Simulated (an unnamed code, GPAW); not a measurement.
## VSe2 (model structure) sheet: optical absorption

Aim: how much light one layer of VSe2 (model structure) absorbs, and at which energies. The cell was made here by substitution or stacking, whether or not such a phase is known. The cell is first relaxed with the unnamed code.

Program: GPAW 26.7.0. Level of theory: DFT, LDA, plane-wave PAW (GPAW data sets), scalar-relativistic, RPA, optical limit. Results are calculated unless marked as measured.

Report form: the programs' logs are mostly left out.

## 1. Set-up

The cell holds 3 atoms: 2 Se and 1 V. Cell: a = 3.425 Å, b = 3.425 Å, c = 30.164 Å, α = 90.0°, β = 90.0°, γ = 120.0°. All S replaced by Se in a single layer of VS2. Vacuum lies along c. The height across the vacuum is the one that the program set for its solve, not the one typed.

## 2. Relaxation

The structure was built or cut out here, so it is relaxed before any spectrum is computed.

This step: DFT, LDA, plane-wave PAW, default files, scalar-relativistic, relaxation (unnamed code).

Contents of input.yaml:

```yaml
crystal:
  lattice:
    - [3.4249285174, 0.0, 0.0]
    - [-1.7124642587, 2.9660751022, 0.0]
    - [0.0, 0.0, 18.96166474]
  atoms:
    - { symbol: Se, position: [0.3333333333, 0.6666666667, 0.58390492] }
    - { symbol: Se, position: [0.3333333333, 0.6666666667, 0.41609508] }
    - { symbol: V, position: [0.0, 0.0, 0.5], spin: 2.0 }
  periodic: [true, true, false]
magnetization:
  spin_polarized: true
kpoints:
  mp_grid: { grid: [8, 8, 1] }
scf:
  occupations: { method: fermi_dirac, width: 0.05 }
hamiltonian:
  xc: lda
output:
  forces: true
  stress: true
relax:
  f_tol: 0.02
  max_steps: 50
  cell: {}
```

The run is started by

```console
$ dft run input.yaml --threads 1 --pin off --max-ram 4096MiB --backend cpu --events-out ev --progress --plain --runs-dir out
```

Run time: 83 s. Hardware: 1 thread of Arm Neoverse V2, shared host; peak memory 0.58 GiB.

With the open boundary the program solves in a cell lengthened to 30.2 Å along the normal; volumes below are of that cell.

Step by step:

```
step  energy less that of the first step (eV)  largest force component (eV/Å)  volume (Å³)
   1                                   0.0000                          0.8227       306.42
   2                                  -0.2659                          0.1324       278.40
   3                                  -0.2651                          0.2360       268.12
   4                                  -0.2740                          0.0083       273.36
   5                                  -0.2740                          0.0011       272.92
  6*                                  -0.2727                          0.0013       272.92
```

Relaxation steps marked * repeat the geometry before them on a plane-wave basis chosen anew for their cell, so energy and pressure can jump there. Relaxation step 3 was tried and not accepted.

The run keeps the 12 symmetry operations that it works with, so distortions that break them were not tested.

```
cell as run  before  after  change
      a (Å)   3.425  3.232  -5.6 %
      b (Å)   3.425  3.232  -5.6 %
```

The atoms that moved most (Å, along periodic axes as changes of fractional coordinates times the final cell, across vacuum about the mean position):

```
atom     dx     dy      dz  length
 Se2  0.000  0.000   0.011   0.011
 Se1  0.000  0.000  -0.011   0.011
```

Final coordinates:

```xyz
3
Lattice="3.2323 0.0000 0.0000 -1.6161 2.7992 0.0000 0.0000 0.0000 30.1639" Properties=species:S:1:pos:R:3
Se    0.0000    1.8661   11.0605
Se    0.0000    1.8661    7.9011
V     0.0000    0.0000    9.4808
```

The relaxation ends with a largest force component of 0.0013 eV/Å.

## 3. Ground state

First the ground state: is it a metal or has it a gap?

This step: DFT, LDA, plane-wave PAW (GPAW data sets), scalar-relativistic, ground state (GPAW 26.7.0).

The cell differs from the one that the last finished run ended in (c 30.164 → 18.962 Å).

Contents of gs.py:

```python
from ase import Atoms
from ase.dft.bandgap import bandgap
from gpaw import GPAW, PW, FermiDirac

atoms = Atoms(['Se', 'Se', 'V'],
              cell=[[3.232258346521, 0.000000000029, 0.000000000000],
                    [-1.616129173286, 2.799217839667, 0.000000000000],
                    [0.000000000000, 0.000000000000, 18.961664740000]],
              scaled_positions=[[0.333333333333, 0.666666666667, 0.583309519100],
                                [0.333333333333, 0.666666666667, 0.416690480900],
                                [0.000000000000, 1.000000000000, 0.500000000000]],
              pbc=[True, True, False])
atoms.set_initial_magnetic_moments([0.0, 0.0, 2.0])
atoms.calc = GPAW(mode=PW(500), xc='LDA', kpts={'size': (8, 8, 1), 'gamma': True},
                  occupations=FermiDirac(0.05), maxiter=150, txt='gs.txt')
print('energy (eV)', atoms.get_potential_energy())
print('Fermi level (eV)', atoms.calc.get_fermi_level())
print('valence electrons', atoms.calc.get_number_of_electrons())
print('gap (eV)', bandgap(atoms.calc, output=None)[0])
print('direct gap (eV)', bandgap(atoms.calc, direct=True, output=None)[0])
print('moments', atoms.get_magnetic_moments().round(3).tolist())
atoms.calc.write('gs.gpw')
```

The run is started by

```console
$ OMP_NUM_THREADS=1 python gs.py
```

Read-outs, printed or worked out from the files:

- energy: -19.88 eV
- Fermi energy: -1.502 eV
- electrons: 25
- site moments: -0.012, -0.012, 0.584 μB

There are states at the Fermi level within the smearing, so the occupations stay smeared and the carriers get a Drude term.

## 4. Bands for the response

At the fixed density, many empty bands are solved on the mesh of the response, since the spectrum sums over them.

This step: DFT, LDA, plane-wave PAW (GPAW data sets), scalar-relativistic, bands at fixed density (GPAW 26.7.0).

Contents of nscf.py:

```python
from ase.dft.bandgap import bandgap
from gpaw import GPAW, FermiDirac

calc = GPAW('gs.gpw').fixed_density(kpts={'size': (30, 30, 1), 'gamma': True}, nbands=52, convergence={'bands': 46},
                                    occupations=FermiDirac(0.05), txt='nscf.txt')
print('gap (eV)', bandgap(calc, output=None)[0])
print('direct gap (eV)', bandgap(calc, direct=True, output=None)[0])
print('top band over the Fermi level (eV)', min(calc.get_eigenvalues(kpt=k)[45] for k in range(len(calc.get_ibz_k_points()))) - calc.get_fermi_level())
calc.write('full.gpw', mode='all')
```

The run is started by

```console
$ OMP_NUM_THREADS=1 python nscf.py
```

## 5. Dielectric function, RPA

Local fields let the induced charge screen the field inside the cell, which as a rule lowers ε, most along directions where the density is uneven.

This step: DFT, LDA, plane-wave PAW (GPAW data sets), scalar-relativistic, RPA, optical limit (GPAW 26.7.0).

Contents of df.py:

```python
from gpaw.response.df import DielectricFunction

df = DielectricFunction('full.gpw', frequencies={'type': 'nonlinear', 'domega0': 0.03, 'omega2': 8},
                        ecut=80,
                        eta=0.15,
                        nbands=46,
                        truncation='2D',
                        rate=0.1,
                        txt='df.txt')
for direction in ['x', 'z']:
    df.get_polarizability(xc='RPA', direction=direction, filename=f'df_{direction}.csv')
```

The run is started by

```console
$ OMP_NUM_THREADS=1 python df.py
```

Read-outs, printed or worked out from the files:

- strongest absorbance peak: 3.358 eV
- peak absorbance: 16.17 %

The absorbance of the free sheet, E ∥ x has structure finer than the step of the table below, so its rows give means over 0.5 eV, whole bins alone (the curve runs from 0.305 to 18.3 eV). Peaks (eV: height): 3.34: 16.2, 5.32: 14.1, 9.48: 14.9, 12.42: 9.16.

Absorbance of the free sheet, E ∥ x against photon energy; means over each step:

```
photon energy (eV)  absorbance of the free sheet, E ∥ x (%)
               1.0                                     1.67
               1.5                                     3.66
               2.0                                     7.18
               2.5                                     8.02
               3.0                                     13.6
               3.5                                     15.6
               4.0                                     12.6
               4.5                                     11.8
               5.0                                     12.4
               5.5                                     12.3
               6.0                                     6.48
               6.5                                     4.83
               7.0                                     3.95
               7.5                                     3.76
               8.0                                     6.00
               8.5                                     7.10
               9.0                                     10.9
               9.5                                     14.4
              10.0                                     12.6
              10.5                                     11.4
              11.0                                     10.6
              11.5                                     8.07
              12.0                                     7.31
              12.5                                     8.73
              13.0                                     7.38
              13.5                                     6.58
              14.0                                     6.34
              14.5                                     6.02
              15.0                                     5.50
              15.5                                     5.01
              16.0                                     4.58
              16.5                                     4.21
              17.0                                     5.25
              17.5                                     5.53
              18.0                                     5.16
```

The Im polarisability per area has structure finer than the step of the table below, so its rows give means over 0.5 eV, whole bins alone (the curve runs from 0.305 to 18.3 eV). Peaks (eV: height): E ∥ x 2.02: 6.59, 3.30: 9.19, 9.42: 2.93; E ∥ z 9.62: 0.138, 13.08: 0.231.

The Im polarisability per area by photon energy; means over each step:

```
photon energy (eV)  E ∥ x (Å)  E ∥ z (Å)
               1.0       2.64     0.0106
               1.5       3.95    0.00416
               2.0       6.08    0.00378
               2.5       5.49    0.00816
               3.0       8.26     0.0119
               3.5       8.39     0.0147
               4.0       5.72     0.0115
               4.5       4.68     0.0105
               5.0       4.48    0.00850
               5.5       4.08     0.0154
               6.0       1.83     0.0302
               6.5       1.23     0.0426
               7.0      0.925     0.0642
               7.5      0.817     0.0864
               8.0       1.25      0.106
               8.5       1.41     0.0946
               9.0       2.15      0.106
               9.5       2.80      0.126
              10.0       2.27     0.0992
              10.5       1.93     0.0880
              11.0       1.70      0.138
              11.5       1.21      0.156
              12.0       1.04      0.138
              12.5       1.21      0.143
              13.0      0.967      0.216
              13.5      0.821      0.197
              14.0      0.761      0.172
              14.5      0.696      0.217
              15.0      0.611      0.212
              15.5      0.536      0.229
              16.0      0.473      0.248
              16.5      0.419      0.257
              17.0      0.512      0.284
              17.5      0.526      0.331
              18.0      0.476      0.376
```

Table of Re polarisability per area by photon energy:

```
photon energy (eV)  E ∥ x (Å)  E ∥ z (Å)
                 1       5.90      0.400
                 2       5.94      0.406
                 3       4.56      0.412
                 4      -1.32      0.414
                 5     -0.838      0.434
                 6      -2.32      0.463
                 7     -0.835      0.480
                 8      0.343      0.467
                 9      0.631      0.472
                10     -0.841      0.442
                11      -1.19      0.516
                12     -0.768      0.488
                13      -1.01      0.536
                14     -0.853      0.531
                15     -0.797      0.535
                16     -0.704      0.580
                17     -0.529      0.638
                18     -0.645      0.689
```

## 6. What came out

```json
{
  "strongest absorbance peak": "3.36 eV",
  "peak absorbance": "16.2 %"
}
```

In words: At this level (LDA, RPA) the VSe2 sheet is metallic or nearly so and absorbs 7.7 % of green light at normal incidence. In the base run the highest peak of the absorbance, the carriers’ rise at the lowest energies apart, is 16.2 % of normally incident light, at 3.36 eV (E ∥ x, up to 18 eV). The carriers' damping of 0.1 eV is typed, not computed; it shapes the response at the lowest energies. The magnetic state comes from one start and need not be the lowest. The sum runs over mesh points, so small or evenly spaced maxima can still be ripples of the mesh. The curves end at 18 eV, about where the summed bands run out. GPAW gives the polarisability directly, with the Coulomb interaction cut off across the sheet. In this version of GPAW the matrix elements of the optical limit are incomplete, which can lower ε − 1 by up to a tenth where first-row anions or d states rule, and shift it by more in d metals. GPAW's carrier term has the form −ωp²/(ω + i·rate)², which damps like twice the rate and fails at low energy, so the curves leave the lowest energies out. Besides steps told in other documents, this task had 1 step that ran out of time; those not told in a step above aren't shown.

[Machine, clock and banner lines and Python warnings are left out of the logs.]

[Logs are printed without paths, hosts, clocks, repeated set-up lines and the standing remarks that a program may print on its own settings, such as how far it seeks lower states.]

[Hosts, paths, dates, database ids (printed as entryN), source tags and the programs' standing remarks are cut or masked in the printed files.]
